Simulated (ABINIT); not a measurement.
# CsI (Pm-3m): G0W0 with ABINIT, start to end, part 2 of 2

Wanted: ground state, empty states, screening and self-energy for CsI (Pm-3m).

ABINIT 10.8.3; LDA and many-body steps on it, plane waves. Known limits of the many-body steps: not at the basis limit; no spin-orbit coupling; coarse k mesh.

So far. Step 2 (Ground state): The gap is indirect, with the least direct gap 0.09 eV higher. Step 3 (Bands along the symmetry lines): The gap is 3.524 eV, as in the run before at this level.

### Step 4. Empty states on the mesh, 2×2×2 mesh, 77 bands

Level of this step: DFT, LDA, plane waves, norm-conserving pseudopotentials (ABINIT).

The sums over transitions need many empty states on a uniform mesh; this step solves for them.

Contents of run.abi:

```
acell 3*1.0 Angstrom
rprim 
  4.566700000000 0.000000000000 0.000000000000
  0.000000000000 4.566700000000 0.000000000000
  0.000000000000 0.000000000000 4.566700000000
ntypat 2
znucl 55 53
natom 2
typat 1 2
xred 
  0.000000000000 0.000000000000 0.000000000000
  0.500000000000 0.500000000000 0.500000000000
pp_dirpath "pseudos"
pseudos "Cs.upf, I.upf"
ecut 31
ngkpt 2 2 2
nshiftk 1
shiftk 0 0 0
kptopt 1
chksymbreak 0
iscf -2
irdden 1
istwfk *1
nband 77
nbdbuf 6
tolwfr 1e-09
nstep 60
prtvol 0
indata_prefix "in"
outdata_prefix "out"
tmpdata_prefix "tmp"
```

The run is started by

```bash
OMP_NUM_THREADS=1 mpirun -n 4 abinit run.abi > log
```

Numbers of over 12 decimals in the logs are rounded to 6 here.

What it wrote:

```text
.Version 10.8.3 of ABINIT. v10.8.2 released Aug 2026.

 Symmetries : space group Pm -3 m (#221); Bravais cP (primitive cubic)
[... echo of the input left out ...]
== DATASET  1 ==================================================================
-   mpi_nproc: 4, omp_nthreads: 1 (-1 if OMP is not activated)

--- !DatasetInfo
iteration_state: {dtset: 1, }
dimensions: {natom: 2, nkpt: 4, mband: 77, nsppol: 1, nspinor: 1, nspden: 1, mpw: 5400, }
cutoff_energies: {ecut:  31.0, pawecutdg:  -1.0, }
electrons: {nelect:   1.60000000E+01, charge:   0.00000000E+00, occopt:   1.00000000E+00, tsmear:   1.00000000E-02, }

 Real(R)+Recip(G) space primitive vectors, cartesian coordinates (Bohr,Bohr^-1):
 R(1)=  8.6298123  0.0000000  0.0000000  G(1)=  0.1158774  0.0000000  0.0000000
 R(2)=  0.0000000  8.6298123  0.0000000  G(2)=  0.0000000  0.1158774  0.0000000
 R(3)=  0.0000000  0.0000000  8.6298123  G(3)=  0.0000000  0.0000000  0.1158774
 Unit cell volume ucvol=  6.4269371E+02 bohr^3
 Angles (23,13,12)=  9.00000000E+01  9.00000000E+01  9.00000000E+01 degrees

 getcut: wavevector=  0.0000  0.0000  0.0000  ngfft=  45  45  45
         ecut(hartree)=     31.000   => boxcut(ratio)=   2.03425

--- Pseudopotential description ------------------------------------------------
- Cs Generated using ONCVPSP code by D. R. Hamann
- 55.00000   9.00000  201201                  znucl, zion, pspdat
12 -1012 3 -1 2328                            pspcod,pspxc,lmax,lloc,mmax
     nproj     2     2     2     2
  pspatm : epsatm=   21.68725381
         --- l  ekb(1:nproj) -->
             0    6.247599    0.778427
             1    6.343167    0.797067
             2    3.778962    0.917083
[...]
pspatm: atomic psp has been read  and splines computed

- I Generated using ONCVPSP code by D. R. Hamann
- 53.00000   7.00000  180309                  znucl, zion, pspdat
12 -1012 2 -1 1182                            pspcod,pspxc,lmax,lloc,mmax
     nproj     2     2     2     0
  pspatm : epsatm=   17.18700033
         --- l  ekb(1:nproj) -->
[...]
pspatm: atomic psp has been read  and splines computed

--------------------------------------------------------------------------------

================================================================================
 prteigrs : about to open file out_EIG
 Non-SCF case, kpt    1 (  0.00000  0.00000  0.00000), residuals and eigenvalues=
  9.84E-10  9.43E-10  1.94E-10  3.84E-10  5.84E-10  3.34E-10  5.38E-10  8.26E-10
  1.92E-10  3.74E-10  6.52E-10  2.52E-10  4.69E-10  6.50E-10  2.80E-10  7.62E-10
  2.11E-10  3.13E-10  5.48E-10  1.70E-10  5.70E-10  8.43E-10  8.88E-10  2.12E-10
[...]
1.38E-06  1.25E-05  3.68E-05  1.29E-04  8.87E-06
 -7.0512E-01 -3.5072E-01 -2.1357E-01 -2.1357E-01 -2.1357E-01  4.1655E-02
  4.1655E-02  4.1655E-02  1.7439E-01  1.9144E-01  1.9144E-01  3.2851E-01
  3.2851E-01  3.2851E-01  4.1929E-01  4.1929E-01  4.5970E-01  4.5970E-01
[...]
1.2315E+00  1.2572E+00  1.2572E+00  1.3076E+00  1.3076E+00  1.3076E+00
  1.3197E+00  1.3197E+00  1.3197E+00  1.3243E+00  1.3506E+00  1.4376E+00
  1.4376E+00  1.4682E+00  1.4684E+00  1.4685E+00  1.4848E+00
 prteigrs : prtvol=0 or 1, do not print more k-points.

--- !ResultsGS
iteration_state: {dtset: 1, }
comment   : Summary of ground state results
lattice_vectors:
- [  8.6298123,   0.0000000,   0.0000000, ]
- [  0.0000000,   8.6298123,   0.0000000, ]
- [  0.0000000,   0.0000000,   8.6298123, ]
lattice_lengths: [   8.62981,    8.62981,    8.62981, ]
lattice_angles: [ 90.000,  90.000,  90.000, ] # degrees, (23, 13, 12)
lattice_volume:   6.4269371E+02
convergence: {deltae:  0.000E+00, res2:  0.000E+00, residm:  9.937E-10, diffor:  0.000E+00, }
etotal    :  -3.65679244E+01
entropy   :   0.00000000E+00
fermie    :   4.48929703E-02
cartesian_stress_tensor: null
pressure_GPa: null
xred      :
- [  0.0000E+00,   0.0000E+00,   0.0000E+00, Cs]
- [  5.0000E-01,   5.0000E-01,   5.0000E-01,  I]
cartesian_forces: null
force_length_stats: {min: null, max: null, mean: null, }

 Integrated electronic density in atomic spheres:
 ------------------------------------------------
 Atom  Sphere_radius  Integrated_density
[...]
================================================================================

 ----iterations are completed or convergence reached----

 Mean square residual over all n,k,spin=   51.755E-11; max=  99.374E-11
 reduced coordinates (array xred) for    2 atoms
       0.000000000000      0.000000000000      0.000000000000
       0.500000000000      0.500000000000      0.500000000000

 cartesian coordinates (angstrom) at end:
    1      0.000000     0.000000     0.000000
    2      2.283350     2.283350     2.283350
 length scales=  1.889726125908  1.889726125908  1.889726125908 bohr
              =  1.000000000000  1.000000000000  1.000000000000 angstroms
 prteigrs : about to open file out_EIG
 Eigenvalues (hartree) for nkpt=   4  k points:
 kpt#   1, nband= 77, wtk=  0.12500, kpt=  0.0000  0.0000  0.0000 (reduced coord)
[...]
1.21049    1.21049    1.23149    1.23149    1.23149    1.25719    1.25719    1.30761
   1.30761    1.30761    1.31971    1.31971    1.31971    1.32429    1.35061    1.43760
   1.43760    1.46820    1.46836    1.46849    1.48482
 prteigrs : prtvol=0 or 1, do not print more k-points.

== END DATASET(S) ==============================================================
================================================================================

 -outvars: echo values of variables after computation  --------
            nband          77
             nkpt           4
          spgroup         221
 [... the other variables as echoed above ...]

 Calculation completed.
```

Elapsed: 25 s, on 4 MPI ranks of Arm Neoverse N1, shared host; peak memory 0.3 GiB.

This step gave:

* gap: 3.524 eV
* k of the valence top: 0.5, 0.5, 0
* k of the conduction bottom: 0, 0, 0
* least direct gap: 3.612 eV
* k points computed: 4
* lowest point of the top converged band, above the valence top: 35.53 eV

On this mesh the gap is 3.524 eV.

### Step 5. Screening, 2×2×2 mesh, 71 bands, screening to 106.1 eV

The RPA dielectric matrix is built and inverted for each q.

This step: RPA screening on LDA, plane waves, norm-conserving pseudopotentials.

run.abi, as its differences from that of step 4:

```diff
@@ -20,10 +20,11 @@
 chksymbreak 0
-iscf -2
-irdden 1
 istwfk *1
-nband 77
-nbdbuf 6
-tolwfr 1e-09
-nstep 60
-prtvol 0
+occopt 1
+irdwfk 1
+optdriver 3
+nband 71
+ecuteps 3.9
+inclvkb 2
+awtr 1
+symchi 1
 indata_prefix "in"
```

What it wrote:

```text
.Version 10.8.3 of ABINIT. v10.8.2 released Aug 2026.

 Symmetries : space group Pm -3 m (#221); Bravais cP (primitive cubic)
[... echo of the input left out ...]
== DATASET  1 ==================================================================
-   mpi_nproc: 4, omp_nthreads: 1 (-1 if OMP is not activated)

--- !DatasetInfo
iteration_state: {dtset: 1, }
dimensions: {natom: 2, nkpt: 4, mband: 71, nsppol: 1, nspinor: 1, nspden: 1, mpw: 5400, }
cutoff_energies: {ecut:  31.0, pawecutdg:  -1.0, }
electrons: {nelect:   1.60000000E+01, charge:   0.00000000E+00, occopt:   1.00000000E+00, tsmear:   1.00000000E-02, }

 SCREENING: Calculation of the susceptibility and dielectric matrices

 Based on a program developped by R.W. Godby, V. Olevano, G. Onida, and L. Reining.
 Incorporated in ABINIT by V. Olevano, G.-M. Rignanese, and M. Torrent.
.Using double precision arithmetic ; gwpc =  8

[... cell and pseudopotentials left out ...]
--------------------------------------------------------------------------------

 ==== K-mesh for the wavefunctions ====
 Number of points in the irreducible wedge :     4
[... list of points left out ...]
 Together with 48 symmetry operations and time-reversal symmetry
 yields     8 points in the full Brillouin Zone.

 ==== Q-mesh for the screening function ====
 Number of points in the irreducible wedge :     4
[... list of points left out ...]
 Together with 48 symmetry operations and time-reversal symmetry
 yields     8 points in the full Brillouin Zone.

 setmesh: FFT mesh size selected  =    30x   30x   30
          total number of points  =        27000

 vcoul_init : cutoff-mode = AUXILIARY_FUNCTION
 q-points for optical limit:   1
     1)      0.000010    0.000020    0.000030

- screening: taking advantage of time-reversal symmetry
- Maximum band index for partially occupied states nbvw = 8
- Remaining bands to be divided among processors   nbcw = 63
- Number of bands treated by each node ~15

 Number of electrons calculated from density =   16.0000; Expected =   16.0000
 average of density, n =  0.024895
 r_s =    2.1245
 omega_plasma =   15.2200 [eV]

 calculating chi0 at frequencies [eV] :
  1    0.000000E+00    0.000000E+00
  2    0.000000E+00    1.521996E+01

--------------------------------------------------------------------------------
  q-point number  1        q = ( 0.000000, 0.000000, 0.000000) [r.l.u.]
--------------------------------------------------------------------------------
[... chi0 elements left out ...]
 For q-point:  0.000010 0.000020 0.000030
  dielectric constant =   4.3845
  dielectric constant without local fields =   5.2101

  Average fulfillment of the sum rule on Im[epsilon] for q-point    1 :     77.37  [%]
[... wings left out ...]
  q-point number  2        q = ( 0.500000, 0.000000, 0.000000) [r.l.u.]
--------------------------------------------------------------------------------
[... chi0 elements left out ...]
  Average fulfillment of the sum rule on Im[epsilon] for q-point    2 :     89.28  [%]

 [... 2 further q-points ...]
```

Wall time 8 s (4 MPI ranks); peak memory 0.6 GiB; 32 s of CPU time.

Numbers from this step:

```
ε∞ with local fields, on this mesh, along the program's q direction : 4.385
the same without local fields                                       : 5.210
plasma frequency                                                    : 15.22 eV
plane waves in the screening matrix                                 : 251
```

Local fields lower ε∞ by 16 %. On a Γ-centred mesh this coarse the value itself is usually too large, while a short band sum pulls it down.

### Step 6. Self-energy, 2×2×2 mesh, 71 bands, screening to 106.1 eV

The self-energy is evaluated for the states that the input lists, and the levels follow from it, in one-shot runs by the linearised quasiparticle equation.

This step: G0W0 on LDA, plane waves, norm-conserving pseudopotentials.

run.abi, as its differences from that of step 5:

```diff
@@ -23,8 +23,17 @@
 irdwfk 1
-optdriver 3
+optdriver 4
 nband 71
+gwcalctyp 0
+ecutsigx 31
+symsigma 1
+nkptgw 2
+kptgw 
+  0.5000000000 0.5000000000 0.0000000000
+  0.0000000000 0.0000000000 0.0000000000
+bdgw 
+  6 10
+  6 11
 ecuteps 3.9
-inclvkb 2
-awtr 1
-symchi 1
+irdscr 1
+ppmodel 1
 indata_prefix "in"
```

What it wrote:

```text
.Version 10.8.3 of ABINIT. v10.8.2 released Aug 2026.

 Symmetries : space group Pm -3 m (#221); Bravais cP (primitive cubic)
[... echo of the input left out ...]
== DATASET  1 ==================================================================
-   mpi_nproc: 4, omp_nthreads: 1 (-1 if OMP is not activated)

--- !DatasetInfo
iteration_state: {dtset: 1, }
dimensions: {natom: 2, nkpt: 4, mband: 71, nsppol: 1, nspinor: 1, nspden: 1, mpw: 5400, }
cutoff_energies: {ecut:  31.0, pawecutdg:  -1.0, }
electrons: {nelect:   1.60000000E+01, charge:   0.00000000E+00, occopt:   1.00000000E+00, tsmear:   1.00000000E-02, }

 SIGMA: Calculation of the GW corrections

 Based on a program developped by R.W. Godby, V. Olevano, G. Onida, and L. Reining.
 Incorporated in ABINIT by V. Olevano, G.-M. Rignanese, and M. Torrent.
.Using double precision arithmetic ; gwpc =  8

[... cell and pseudopotentials left out ...]
--------------------------------------------------------------------------------

 ==== K-mesh for the wavefunctions ====
 Number of points in the irreducible wedge :     4
[... list of points left out ...]
 Together with 48 symmetry operations and time-reversal symmetry
 yields     8 points in the full Brillouin Zone.

 ==== Q-mesh for screening function ====
 Number of points in the irreducible wedge :     4
[... list of points left out ...]
 Together with 48 symmetry operations and time-reversal symmetry
 yields     8 points in the full Brillouin Zone.

 vcoul_init : cutoff-mode = AUXILIARY_FUNCTION
 q-points for optical limit:   1
     1)      0.000010    0.000020    0.000030
 setmesh: FFT mesh size selected  =    45x   45x   45
          total number of points  =        91125

 Number of electrons calculated from density =   16.0000; Expected =   16.0000
 average of density, n =  0.024895
 r_s =    2.1245
 omega_plasma =   15.2200 [eV]

 === KS Band Gaps ===
  >>>> For spin  1
   Minimum direct gap =   3.6119 [eV], located at k-point      :   0.0000  0.0000  0.0000
   Fundamental gap    =   3.5238 [eV], Top of valence bands at :   0.5000  0.5000  0.0000
                                       Bottom of conduction at :   0.0000  0.0000  0.0000
 SIGMA fundamental parameters:
 PLASMON POLE MODEL  1
 number of plane-waves for SigmaX                 5257
 number of plane-waves for SigmaC and W            251
 number of plane-waves for wavefunctions          5257
 number of bands                                    71
 number of independent spin polarizations            1
 number of spinorial components                      1
 number of k-points in IBZ                           4
 number of q-points in IBZ                           4
 number of symmetry operations                      48
 number of k-points in BZ                            8
 number of q-points in BZ                            8
 number of frequencies for dSigma/dE                 9
 frequency step for dSigma/dE [eV]                0.25
 number of omega for Sigma on real axis              0
 max omega for Sigma on real axis  [eV]           0.00
 zcut for avoiding poles [eV]                     0.10

 EPSILON^-1 parameters (SCR file):
 dimension of the eps^-1 matrix on file            251
 dimension of the eps^-1 matrix used               251
 number of plane-waves for wavefunctions          5257
 number of bands                                    71
 number of q-points in IBZ                           4
 number of frequencies                               2
 number of real frequencies                          1
 number of imag frequencies                          1

 matrix elements of self-energy operator (all in [eV])

 Perturbative Calculation

--- !SelfEnergy_ee
iteration_state: {dtset: 1, }
kpoint     : [   0.500,    0.500,    0.000, ]
spin       : 1
KS_gap     :    4.002
QP_gap     :    5.735
Delta_QP_KS:    1.733
data: !SigmaeeData |
     Band     E0 <VxcDFT>   SigX SigC(E0)      Z dSigC/dE  Sig(E)    E-E0       E
        6   0.350 -10.663 -13.698   1.980   0.799  -0.252 -11.505  -0.842  -0.492
        7   0.350 -10.663 -13.698   1.980   0.799  -0.252 -11.505  -0.842  -0.492
        8   1.222 -11.107 -14.121   2.043   0.799  -0.251 -11.883  -0.776   0.446
        9   5.224  -7.252  -2.994  -3.107   0.831  -0.203  -6.295   0.957   6.181
       10   5.954  -7.778  -3.378  -3.101   0.832  -0.202  -6.698   1.080   7.035

--- !SelfEnergy_ee
iteration_state: {dtset: 1, }
kpoint     : [   0.000,    0.000,    0.000, ]
spin       : 1
KS_gap     :    3.612
QP_gap     :    5.415
Delta_QP_KS:    1.803
data: !SigmaeeData |
     Band     E0 <VxcDFT>   SigX SigC(E0)      Z dSigC/dE  Sig(E)    E-E0       E
        6   1.133 -11.097 -14.092   2.019   0.799  -0.251 -11.877  -0.780   0.354
        7   1.133 -11.097 -14.092   2.019   0.799  -0.251 -11.877  -0.780   0.354
        8   1.133 -11.097 -14.092   2.019   0.799  -0.251 -11.877  -0.780   0.354
        9   4.745  -7.332  -2.931  -3.176   0.835  -0.197  -6.309   1.024   5.769
       10   5.209  -7.250  -3.012  -3.083   0.830  -0.204  -6.291   0.959   6.168
       11   5.209  -7.250  -3.012  -3.083   0.830  -0.204  -6.291   0.959   6.168

== END DATASET(S) ==============================================================
================================================================================

 -outvars: echo values of variables after computation  --------
           etotal      0.0000000000E+00
            nband          71
             nkpt           4
          spgroup         221
 [... the other variables as echoed above ...]

 Calculation completed.
```

It took 9.7 s on 4 MPI ranks; peak memory 0.6 GiB.

This step gave:

```yaml
g0w0_gap_on_the_points_computed: 5.323 eV
starting_gap_on_the_mesh: 3.524 eV
k_of_the_valence_top: 0.5, 0.5, 0
k_of_the_conduction_bottom: 0, 0, 0
z_at_the_valence_top: 0.799
z_at_the_conduction_bottom: 0.835
least_direct_g0w0_gap_on_the_computed_points: 5.415 eV
```

The gap on the mesh goes from 3.52 eV to 5.32 eV, a correction of +1.80 eV.

Limits: finite bands, cutoff and mesh; no spin-orbit coupling; coarse k mesh. v1 is the top filled band, c1 the lowest empty one. The levels before and after the correction (eV, zero at the valence-band top of each column):

```tsv
	conduction bottom	valence top
Kohn-Sham	3.52	0.00
G0W0	5.32	0.00
```

```tsv
	level	energy (eV)
Kohn-Sham	(0.5 0.5 0) v3-v2	-0.872
Kohn-Sham	(0.5 0.5 0) v1	0.000
Kohn-Sham	(0.5 0.5 0) c1	4.002
Kohn-Sham	(0.5 0.5 0) c2	4.733
Kohn-Sham	Γ v3-v1	-0.088
Kohn-Sham	Γ c1	3.524
Kohn-Sham	Γ c2-c3	3.988
G0W0	(0.5 0.5 0) v3-v2	-0.938
G0W0	(0.5 0.5 0) v1	0.000
G0W0	(0.5 0.5 0) c1	5.735
G0W0	(0.5 0.5 0) c2	6.589
G0W0	Γ v3-v1	-0.092
G0W0	Γ c1	5.323
G0W0	Γ c2-c3	5.722
```

### Step 7. Where the time went

Times are wall times on 4 MPI ranks of Arm Neoverse N1, shared host, good to a factor of about two.

```tsv
step	time	share	memory (GiB)
ground state	16 s	16 %	0.31
bands along the symmetry lines	41 s	41 %	0.32
empty states on the mesh	25 s	25 %	0.3
screening	8 s	8 %	0.6
self-energy	9.7 s	10 %	0.6
```

### Step 8. Outcome

```
LDA gap              : 3.52 eV, indirect
G0W0 gap on the mesh : 5.32 eV
GW settings          : 2×2×2 mesh, 71 bands, screening to 106.1 eV, Godby-Needs plasmon pole
known limits         : not at the basis limit; no spin-orbit coupling; coarse k mesh
```

In words: G0W0 moves the gap on the mesh from 3.52 eV to 5.32 eV (+1.80 eV), with Z of 0.80 and 0.83 at the edges. Local fields lower the RPA ε∞ on this mesh from 5.21 to 4.38; a Γ-centred mesh this coarse tends to raise both, most where the direct gap is narrow, while a short band sum lowers them. Only 2 of the mesh's irreducible points were corrected, so a valley elsewhere could overtake. The dearest step here is «bands along the symmetry lines». Bands and cutoff are finite, so the gap is not at the basis limit. The miss can reach some tenths of an eV and take either sign; the mesh is an error of its own. In the G0W0 run levels were corrected at 2 k points alone, so a gap called «on the mesh» is the least over those, and an edge elsewhere would be missed. The 2×2×2 mesh is coarse for this cell, which bears on the long-range parts of exchange and screening. The many-body steps are scalar-relativistic: spin-orbit coupling is not in them.

[Paths, hosts, dates, memory and timing lines, banners, echoed tables and standing remarks are left out of the program output.]

[Logs are printed without paths, hosts, clocks, repeated set-up lines and the standing remarks that a program may print on its own settings, such as how far it seeks lower states.]

[Runs of the session that timed out or met a known fault of the program may be left out.]

[Hosts, paths, dates, database ids (printed as entryN), source tags and the programs' standing remarks are cut or masked in the printed files.]

[G0W0 gaps are taken among the corrected bands and points alone; a level outside them can change the order at an edge.]

[Where the unnamed code stands beside ABINIT at settings called matched, ABINIT's density can come from a denser mesh and the files from another edition; pairs whose starting gaps differed by over 0.03 eV were left out, so agreement reads better than it is.]
